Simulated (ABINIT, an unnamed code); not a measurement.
# Excitons of H4C (I-43m): kernels and approximations, part 2 of 3

Aim: the absorption spectrum of H4C (I-43m) with electron-hole interaction, and what each part of the kernel does.

ABINIT 10.8.3.22 (patched build) and the unnamed code; LDA and many-body steps on it, plane waves. Known limits of the many-body steps: not at the basis limit; bindings not settled in the k mesh.

So far. Step 5 (Excitons): The lowest state lies at 9.447 eV, 2.170 eV under the direct gap. Step 6 (Triplet (no exchange term)): The lowest triplet lies at 9.308 eV; without spin-orbit coupling triplets are dark, so no spectrum is read.

**7. Beyond Tamm-Dancoff**

Level of this step: Bethe-Salpeter equation on LDA with a scissors shift, plane waves, norm-conserving pseudopotentials (ABINIT).

Input file run.abi:

```
acell 3*1.0 Angstrom
rprim 
  -2.478924680900 2.478924680900 2.478924680900
  2.478924680900 -2.478924680900 2.478924680900
  2.478924680900 2.478924680900 -2.478924680900
ntypat 2
znucl 1 6
natom 5
typat 1 1 1 1 2
xred 
  0.000000000000 0.000000000000 0.746312870000
  0.746312870000 0.000000000000 0.000000000000
  0.000000000000 0.746312870000 0.000000000000
  0.253687130000 0.253687130000 0.253687130000
  0.000000000000 0.000000000000 0.000000000000
pp_dirpath "pseudos"
pseudos "H.upf, C.upf"
ecut 37
ngkpt 4 4 4
nshiftk 1
shiftk 0 0 0
kptopt 1
chksymbreak 0
istwfk *1
occopt 1
irdwfk 1
optdriver 99
bs_calctype 1
mbpt_sciss 4.325 eV
bs_loband 2
nband 6
bs_exchange_term 1
bs_coulomb_term 11
bs_coupling 1
bs_algorithm 1
bs_freq_mesh 0 16 0.1 eV
zcut 0.15 eV
ecuteps 3.6
ecutwfn 18.5
inclvkb 2
irdscr 1
indata_prefix "in"
outdata_prefix "out"
tmpdata_prefix "tmp"
```

Started as:

```sh
$ abinit run.abi > log
```

Numbers of over 12 decimals in the logs are rounded to 6 here.

The program printed:

```text
.Version 10.8.3.22 of ABINIT. v10.8.2 released Aug 2026.

 Symmetries : space group I-4 3 m (#217); Bravais cI (body-center cubic)
[... echo of the input left out ...]
== DATASET  1 ==================================================================
-   mpi_nproc: 1, omp_nthreads: -1 (-1 if OMP is not activated)

--- !DatasetInfo
iteration_state: {dtset: 1, }
dimensions: {natom: 5, nkpt: 8, mband: 6, nsppol: 1, nspinor: 1, nspden: 1, mpw: 1589, }
cutoff_energies: {ecut:  18.5, pawecutdg:  -1.0, }
electrons: {nelect:   8.00000000E+00, charge:   0.00000000E+00, occopt:   1.00000000E+00, tsmear:   1.00000000E-02, }

 Exciton: Calculation of dielectric properties by solving the Bethe-Salpeter equation
 in frequency domain and reciprocal space on a transitions basis set.
 Based on a program developed by L. Reining, V. Olevano, F. Sottile,
 S. Albrecht, and G. Onida. Incorporated in ABINIT by M. Giantomassi.

.Using double precision arithmetic ; gwpc =  8

[... cell and pseudopotentials left out ...]
--------------------------------------------------------------------------------

 ==== K-mesh for the wavefunctions ====
 Number of points in the irreducible wedge :     8
[... list of points left out ...]
 Together with 24 symmetry operations and time-reversal symmetry
 yields    64 points in the full Brillouin Zone.

 ==== Q-mesh for the screening function ====
 Number of points in the irreducible wedge :     8
[... list of points left out ...]
 Together with 24 symmetry operations and time-reversal symmetry
 yields    64 points in the full Brillouin Zone.

 vcoul_init : cutoff-mode = AUXILIARY_FUNCTION
 q-points for optical limit:   1
     1)      0.000010    0.000020    0.000030
 setmesh: FFT mesh size selected  =    20x   20x   20
[...]
q = (  0.000000  0.000000  1.054380) [r.l.u.]
 q = ( -0.745560  0.745560  0.745560) [r.l.u.]
 q = (  0.745560 -0.745560  0.745560) [r.l.u.]
 q = (  0.745560  0.745560 -0.745560) [r.l.u.]
 Number of electrons calculated from density =    7.9980; Expected =    8.0000
 average of density, n =  0.019451
 r_s =    2.3067
 omega_plasma =   13.4531 [eV]

. Writing resonant excitonic Hamiltonian on file out_BSR; file size=   0.00 [Gb].
. Writing coupling excitonic Hamiltonian on file out_BSC; file size=   0.00 [Gb].
. Direct diagonalization of the full excitonic Hamiltonian, Matrix size= 768
. Using LAPACK sequential version to solve FHv = ev with H positive definite.
 First excitonic eigenvalue:    9.48 [eV].
 Last  excitonic eigenvalue:   15.16 [eV].

 GW  direct gap      11.62  0.00 [eV]
 EXC direct gap       9.48  0.00 [eV]
 EXC binding energy   2.13  0.00 [eV]

 Excitonic eigenvalues up to the GW energy gap [eV]
385 (  9.48  0.00)
386 (  9.49  0.00)
387 (  9.52  0.00)
[...]
422 ( 11.53  0.00)
423 ( 11.53  0.00)

 Macroscopic dielectric function:
 omega [eV] <KS_RPA_nlf>  <GW_RPA_nlf>  <BSE>
   0.0000   1.3426   0.0000   1.2391   0.0000   1.2880  -0.0000
   0.1000   1.3426   0.0001   1.2391   0.0000   1.2880   0.0001
   0.2000   1.3427   0.0002   1.2391   0.0001   1.2881   0.0001
[...]
0.8000   1.3449   0.0009   1.2398   0.0003   1.2894   0.0005
   0.9000   1.3455   0.0010   1.2400   0.0003   1.2898   0.0006

 Writing KS-RPA macroscopic dielectric function without local fields to file: out_RPA_NLF_MDF
 Writing GW-RPA macroscopic dielectric function without local fields to file: out_GW_NLF_MDF
 Writing EXC Macroscopic dielectric function to file: out_EXC_MDF

== END DATASET(S) ==============================================================
================================================================================

 -outvars: echo values of variables after computation  --------
           etotal      0.0000000000E+00
            nband           6
             nkpt           8
          spgroup         217
 [... the other variables as echoed above ...]

 Calculation completed.
```

Hardware: 1 MPI rank of Arm Neoverse V2, shared host.

Numbers from this step:

```yaml
direct_gap_of_the_transition_levels: 11.62 eV
transitions_in_the_window: 384
lowest_state: 9.48 eV
binding_of_the_lowest_state_below_the_direct_gap: 2.137 eV
coulomb_term_of_one_mesh_cell: 1.615 eV
```

The binding is 1.3 times the screened Coulomb term of one mesh cell (1.61 eV), so it is not shown settled.

The lowest state lies at 9.480 eV, 2.137 eV under the direct gap.

**8. RPA with local fields (no direct term)**

Edit run.abi of step 7 so:

```diff
@@ -30,8 +30,8 @@
 bs_loband 2
-nband 6
+nband 8
 bs_exchange_term 1
-bs_coulomb_term 11
-bs_coupling 1
-bs_algorithm 1
-bs_freq_mesh 0 16 0.1 eV
+bs_coulomb_term 0
+bs_coupling 0
+bs_algorithm 2
+bs_freq_mesh 0 18 0.1 eV
 zcut 0.15 eV
@@ -41,2 +41,4 @@
 irdscr 1
+bs_haydock_niter 300
+bs_haydock_tol -0.02 0
 indata_prefix "in"
```

Started as:

```sh
$ abinit run.abi > log
```

The program printed:

```text
.Version 10.8.3.22 of ABINIT. v10.8.2 released Aug 2026.

 Symmetries : space group I-4 3 m (#217); Bravais cI (body-center cubic)
[... echo of the input left out ...]
== DATASET  1 ==================================================================
-   mpi_nproc: 1, omp_nthreads: -1 (-1 if OMP is not activated)

--- !DatasetInfo
iteration_state: {dtset: 1, }
dimensions: {natom: 5, nkpt: 8, mband: 8, nsppol: 1, nspinor: 1, nspden: 1, mpw: 1589, }
cutoff_energies: {ecut:  18.5, pawecutdg:  -1.0, }
[...]
0.1000   1.5759   0.0002   1.4112   0.0001   1.3897   0.0000
   0.2000   1.5761   0.0003   1.4112   0.0001   1.3897   0.0001
[...]
0.8000   1.5792   0.0012   1.4123   0.0004   1.3907   0.0004
   0.9000   1.5800   0.0014   1.4126   0.0005   1.3909   0.0004

== END DATASET(S) ==============================================================
================================================================================

 -outvars: echo values of variables after computation  --------
           etotal      0.0000000000E+00
            nband           8
             nkpt           8
          spgroup         217
 [... the other variables as echoed above ...]

 Calculation completed.
```

Numbers from this step:

```
direct gap of the transition levels : 11.62 eV
transitions in the window           : 768
```

**9. Dielectric constant by perturbation theory**

This step: unnamed code; DFT, LDA, linear response to an electric field, plane waves, PAW.

ε∞ sets how strongly the crystal screens. Perturbation theory gives it with local fields and without a sum over empty bands.

Input file input.yaml:

```yaml
crystal:
  lattice:
    - [-2.4789246809, 2.4789246809, 2.4789246809]
    - [2.4789246809, -2.4789246809, 2.4789246809]
    - [2.4789246809, 2.4789246809, -2.4789246809]
  atoms:
    - { symbol: H, position: [0.0, 0.0, 0.74631287] }
    - { symbol: H, position: [0.74631287, 0.0, 0.0] }
    - { symbol: H, position: [0.0, 0.74631287, 0.0] }
    - { symbol: H, position: [0.25368713, 0.25368713, 0.25368713] }
    - { symbol: C, position: [0.0, 0.0, 0.0] }
kpoints:
  mp_grid: { grid: [6, 6, 6] }
hamiltonian:
  xc: lda
scf:
  occupations: { method: fixed }
dielectric: {}
```

Started as:

```sh
$ dft run input.yaml --threads 1 --pin off --max-ram 1382MiB --backend cpu --events-out ev --progress --plain --runs-dir out
```

The program printed:

```text
Engine: dft, aarch64-unknown-linux-gnu
Pseudopotentials: kind: paw
Pseudopotential: H, paw, valence charge 1, recommended cutoff 420 eV (normal), H.paw
Pseudopotential: C, paw, valence charge 4, recommended cutoff 420 eV (normal), C.paw
Functional definition: SPW92
  exchange = slater_x
  correlation = pw_c
Crystal: 5 atoms, lattice volume = 60.933 Å³
[...]
0.03866    0.06041    0.06041
         0.06041    0.03866   -0.06041
[...]
site 2:
[...]
site 3:
[...]
-0.06041   -0.06041    0.03866
    site 4:
        -0.15464   -0.00000   -0.00000
         0.00000   -0.15464   -0.00000
        -0.00000    0.00000   -0.15464
  Z* charge neutrality: 4.550e-5 e pre-enforcement
  k-mesh period / interband length: 25.8 Å / 0.90 Å = 28.78 at k = (0.0000, 0.0000, 0.0000), direct gap 7.288 eV — 14 or more, which is no proof of convergence
[key lines of the parts left out:]
SCF converged after 7 iterations
Free energy (F): -306.294974 eV
Fermi energy:    -6.563424 eV
```

Wall time 6 s (1 thread); peak memory 0.31 GiB.

The field response gives a mean ε∞ of 1.68, which the model screening below takes as its input.

**10. Model screening**

This step: ABINIT 10.8.3.22 (patched build); Bethe-Salpeter equation on LDA with a scissors shift, plane waves, norm-conserving pseudopotentials.

Edit run.abi of step 8 so:

```diff
@@ -32,3 +32,3 @@
 bs_exchange_term 1
-bs_coulomb_term 0
+bs_coulomb_term 21
 bs_coupling 0
@@ -40,3 +40,4 @@
 inclvkb 2
-irdscr 1
+mdf_epsinf 1.68
+irdden 1
 bs_haydock_niter 300
```

Started as:

```sh
$ abinit run.abi > log
```

The program printed:

```text
.Version 10.8.3.22 of ABINIT. v10.8.2 released Aug 2026.

 Symmetries : space group I-4 3 m (#217); Bravais cI (body-center cubic)
[... echo of the input left out ...]
== DATASET  1 ==================================================================
-   mpi_nproc: 1, omp_nthreads: -1 (-1 if OMP is not activated)

--- !DatasetInfo
iteration_state: {dtset: 1, }
dimensions: {natom: 5, nkpt: 8, mband: 8, nsppol: 1, nspinor: 1, nspden: 1, mpw: 1589, }
cutoff_energies: {ecut:  18.5, pawecutdg:  -1.0, }
[...]
0.1000   1.5759   0.0002   1.4112   0.0001   1.5049   0.0001
   0.2000   1.5761   0.0003   1.4112   0.0001   1.5050   0.0002
[...]
0.8000   1.5792   0.0012   1.4123   0.0004   1.5071   0.0008
   0.9000   1.5800   0.0014   1.4126   0.0005   1.5077   0.0010

== END DATASET(S) ==============================================================
================================================================================

 -outvars: echo values of variables after computation  --------
           etotal      0.0000000000E+00
            nband           8
             nkpt           8
          spgroup         217
 [... the other variables as echoed above ...]

 Calculation completed.
```

Hardware: 1 MPI rank.

This step gave:

```yaml
direct_gap_of_the_transition_levels: 11.62 eV
transitions_in_the_window: 768
coulomb_term_of_one_mesh_cell: 1.544 eV
```

**11. Empty states on the mesh, 4×4×4 mesh, 21 bands**

This step: DFT, LDA, plane waves, norm-conserving pseudopotentials.

Edit run.abi of step 10 so:

```diff
@@ -20,26 +20,13 @@
 nshiftk 1
-shiftk 0 0 0
-kptopt 1
+shiftk 0.11 0.21 0.31
+kptopt 3
 chksymbreak 0
+iscf -2
+irdden 1
 istwfk *1
-occopt 1
-irdwfk 1
-optdriver 99
-bs_calctype 1
-mbpt_sciss 4.325 eV
-bs_loband 2
-nband 8
-bs_exchange_term 1
-bs_coulomb_term 21
-bs_coupling 0
-bs_algorithm 2
-bs_freq_mesh 0 18 0.1 eV
-zcut 0.15 eV
-ecuteps 3.6
-ecutwfn 18.5
-inclvkb 2
-mdf_epsinf 1.68
-irdden 1
-bs_haydock_niter 300
-bs_haydock_tol -0.02 0
+nband 21
+nbdbuf 4
+tolwfr 1e-09
+nstep 60
+prtvol 0
 indata_prefix "in"
```

Started as:

```sh
$ abinit run.abi > log
```

The program printed:

```text
.Version 10.8.3.22 of ABINIT. v10.8.2 released Aug 2026.

 Symmetries : space group I-4 3 m (#217); Bravais cI (body-center cubic)
[... echo of the input left out ...]
== DATASET  1 ==================================================================
-   mpi_nproc: 1, omp_nthreads: -1 (-1 if OMP is not activated)

--- !DatasetInfo
iteration_state: {dtset: 1, }
dimensions: {natom: 5, nkpt: 64, mband: 21, nsppol: 1, nspinor: 1, nspden: 1, mpw: 4434, }
cutoff_energies: {ecut:  37.0, pawecutdg:  -1.0, }
[...]
-0.55100   -0.26076   -0.25624   -0.25565    0.02331    0.18460    0.18572    0.20830
   0.30075    0.31505    0.36888    0.41566    0.42954    0.47373    0.49784    0.50389
   0.60270    0.66342    0.66701    0.73322    0.76741
 prteigrs : prtvol=0 or 1, do not print more k-points.

== END DATASET(S) ==============================================================
================================================================================

 -outvars: echo values of variables after computation  --------
            nband          21
             nkpt          64
          spgroup         217
 [... the other variables as echoed above ...]

 Calculation completed.
```

This step gave:

```
gap                                                           : 7.591 eV
k of the valence top                                          : 0.0275, 0.0525, 0.0775
k of the conduction bottom                                    : 0.0275, 0.0525, 0.0775
least direct gap                                              : 7.591 eV
k points computed                                             : 64
lowest point of the top converged band, above the valence top : 22.40 eV
```

On this mesh the gap is 7.591 eV.

**12. Shifted k mesh (4×4×4)**

This step: Bethe-Salpeter equation on LDA with a scissors shift, plane waves, norm-conserving pseudopotentials.

Edit run.abi of step 11 so:

```diff
@@ -23,10 +23,23 @@
 chksymbreak 0
-iscf -2
+istwfk *1
+occopt 1
+irdwfk 1
+optdriver 99
+bs_calctype 1
+mbpt_sciss 4.325 eV
+bs_loband 2
+nband 7
+bs_exchange_term 1
+bs_coulomb_term 21
+bs_coupling 0
+bs_algorithm 2
+bs_freq_mesh 0 18 0.1 eV
+zcut 0.15 eV
+ecuteps 3
+ecutwfn 18.5
+inclvkb 2
+mdf_epsinf 1.68
 irdden 1
-istwfk *1
-nband 21
-nbdbuf 4
-tolwfr 1e-09
-nstep 60
-prtvol 0
+bs_haydock_niter 300
+bs_haydock_tol -0.02 0
 indata_prefix "in"
```

Started as:

```sh
$ abinit run.abi > log
```

The program printed:

```text
.Version 10.8.3.22 of ABINIT. v10.8.2 released Aug 2026.

 Symmetries : space group I-4 3 m (#217); Bravais cI (body-center cubic)
[... echo of the input left out ...]
== DATASET  1 ==================================================================
-   mpi_nproc: 1, omp_nthreads: -1 (-1 if OMP is not activated)

--- !DatasetInfo
iteration_state: {dtset: 1, }
dimensions: {natom: 5, nkpt: 64, mband: 7, nsppol: 1, nspinor: 1, nspden: 1, mpw: 1574, }
cutoff_energies: {ecut:  18.5, pawecutdg:  -1.0, }
[...]
0.1000   1.5008   0.0001   1.3542   0.0000   1.4630   0.0001
   0.2000   1.5010   0.0003   1.3542   0.0001   1.4631   0.0002
[...]
0.8000   1.5038   0.0011   1.3552   0.0004   1.4654   0.0009
   0.9000   1.5046   0.0013   1.3555   0.0004   1.4660   0.0010

== END DATASET(S) ==============================================================
================================================================================

 -outvars: echo values of variables after computation  --------
           etotal      0.0000000000E+00
            nband           7
             nkpt          64
          spgroup         217
 [... the other variables as echoed above ...]

 Calculation completed.
```

Numbers from this step:

```yaml
direct_gap_of_the_transition_levels: 11.92 eV
transitions_in_the_window: 576
coulomb_term_of_one_mesh_cell: 1.544 eV
```

**13. Empty states on the mesh, 6×6×6 mesh, 21 bands**

This step: DFT, LDA, plane waves, norm-conserving pseudopotentials.

Edit run.abi of step 12 so:

```diff
@@ -18,3 +18,3 @@
 ecut 37
-ngkpt 4 4 4
+ngkpt 6 6 6
 nshiftk 1
@@ -23,23 +23,10 @@
 chksymbreak 0
+iscf -2
+irdden 1
 istwfk *1
-occopt 1
-irdwfk 1
-optdriver 99
-bs_calctype 1
-mbpt_sciss 4.325 eV
-bs_loband 2
-nband 7
-bs_exchange_term 1
-bs_coulomb_term 21
-bs_coupling 0
-bs_algorithm 2
-bs_freq_mesh 0 18 0.1 eV
-zcut 0.15 eV
-ecuteps 3
-ecutwfn 18.5
-inclvkb 2
-mdf_epsinf 1.68
-irdden 1
-bs_haydock_niter 300
-bs_haydock_tol -0.02 0
+nband 21
+nbdbuf 4
+tolwfr 1e-09
+nstep 60
+prtvol 0
 indata_prefix "in"
```

Started as:

```sh
$ abinit run.abi > log
```

The program printed:

```text
.Version 10.8.3.22 of ABINIT. v10.8.2 released Aug 2026.

 Symmetries : space group I-4 3 m (#217); Bravais cI (body-center cubic)
[... echo of the input left out ...]
== DATASET  1 ==================================================================
-   mpi_nproc: 1, omp_nthreads: -1 (-1 if OMP is not activated)

--- !DatasetInfo
iteration_state: {dtset: 1, }
dimensions: {natom: 5, nkpt: 216, mband: 21, nsppol: 1, nspinor: 1, nspden: 1, mpw: 4445, }
cutoff_energies: {ecut:  37.0, pawecutdg:  -1.0, }
[...]
-0.55171   -0.25782   -0.25567   -0.25541    0.01757    0.19015    0.19088    0.20099
   0.31143    0.32111    0.36339    0.39098    0.40027    0.49458    0.50828    0.51118
   0.60006    0.67060    0.67378    0.73831    0.75946
 prteigrs : prtvol=0 or 1, do not print more k-points.

== END DATASET(S) ==============================================================
================================================================================

 -outvars: echo values of variables after computation  --------
            nband          21
             nkpt         216
          spgroup         217
 [... the other variables as echoed above ...]

 Calculation completed.
```

This step gave:

```yaml
gap: 7.428 eV
k_of_the_valence_top: 0.0183, 0.035, 0.0517
k_of_the_conduction_bottom: 0.0183, 0.035, 0.0517
least_direct_gap: 7.428 eV
k_points_computed: 216
lowest_point_of_the_top_converged_band_above_the_valence_top: 22.16 eV
```

On this mesh the gap is 7.428 eV.

**14. Denser, shifted k mesh (6×6×6)**

This step: Bethe-Salpeter equation on LDA with a scissors shift, plane waves, norm-conserving pseudopotentials.

Edit run.abi of step 13 so:

```diff
@@ -23,10 +23,23 @@
 chksymbreak 0
-iscf -2
+istwfk *1
+occopt 1
+irdwfk 1
+optdriver 99
+bs_calctype 1
+mbpt_sciss 4.325 eV
+bs_loband 2
+nband 8
+bs_exchange_term 1
+bs_coulomb_term 21
+bs_coupling 0
+bs_algorithm 2
+bs_freq_mesh 0 18 0.1 eV
+zcut 0.15 eV
+ecuteps 3
+ecutwfn 18.5
+inclvkb 2
+mdf_epsinf 1.68
 irdden 1
-istwfk *1
-nband 21
-nbdbuf 4
-tolwfr 1e-09
-nstep 60
-prtvol 0
+bs_haydock_niter 300
+bs_haydock_tol -0.02 0
 indata_prefix "in"
```

Started as:

```sh
$ abinit run.abi > log
```

The program printed:

```text
.Version 10.8.3.22 of ABINIT. v10.8.2 released Aug 2026.

 Symmetries : space group I-4 3 m (#217); Bravais cI (body-center cubic)
[... echo of the input left out ...]
== DATASET  1 ==================================================================
-   mpi_nproc: 1, omp_nthreads: -1 (-1 if OMP is not activated)

--- !DatasetInfo
iteration_state: {dtset: 1, }
dimensions: {natom: 5, nkpt: 216, mband: 8, nsppol: 1, nspinor: 1, nspden: 1, mpw: 1572, }
cutoff_energies: {ecut:  18.5, pawecutdg:  -1.0, }
[...]
0.1000   1.5757   0.0002   1.4112   0.0001   1.5439   0.0001
   0.2000   1.5759   0.0003   1.4112   0.0001   1.5441   0.0003
[...]
0.8000   1.5790   0.0012   1.4123   0.0004   1.5467   0.0011
   0.9000   1.5799   0.0014   1.4126   0.0005   1.5474   0.0012

== END DATASET(S) ==============================================================
================================================================================

 -outvars: echo values of variables after computation  --------
           etotal      0.0000000000E+00
            nband           8
             nkpt         216
          spgroup         217
 [... the other variables as echoed above ...]

 Calculation completed.
```

Numbers from this step:

| Item | Value |
| --- | --- |
| direct gap of the transition levels | 11.75 eV |
| transitions in the window | 2592 |
| Coulomb term of one mesh cell | 1.030 eV |

(Part 2 of 3 ends here.)

[Paths, hosts, dates, memory and timing lines, banners, echoed tables and standing remarks are left out of the program output.]

[Logs are printed without paths, hosts, clocks, repeated set-up lines and the standing remarks that a program may print on its own settings, such as how far it seeks lower states.]

[Runs of the session that timed out or met a known fault of the program may be left out.]

[Hosts, paths, dates, database ids (printed as entryN), source tags and the programs' standing remarks are cut or masked in the printed files.]

[G0W0 gaps are taken among the corrected bands and points alone; a level outside them can change the order at an edge.]

[Where the unnamed code stands beside ABINIT at settings called matched, ABINIT's density can come from a denser mesh and the files from another edition; pairs whose starting gaps differed by over 0.03 eV were left out, so agreement reads better than it is.]
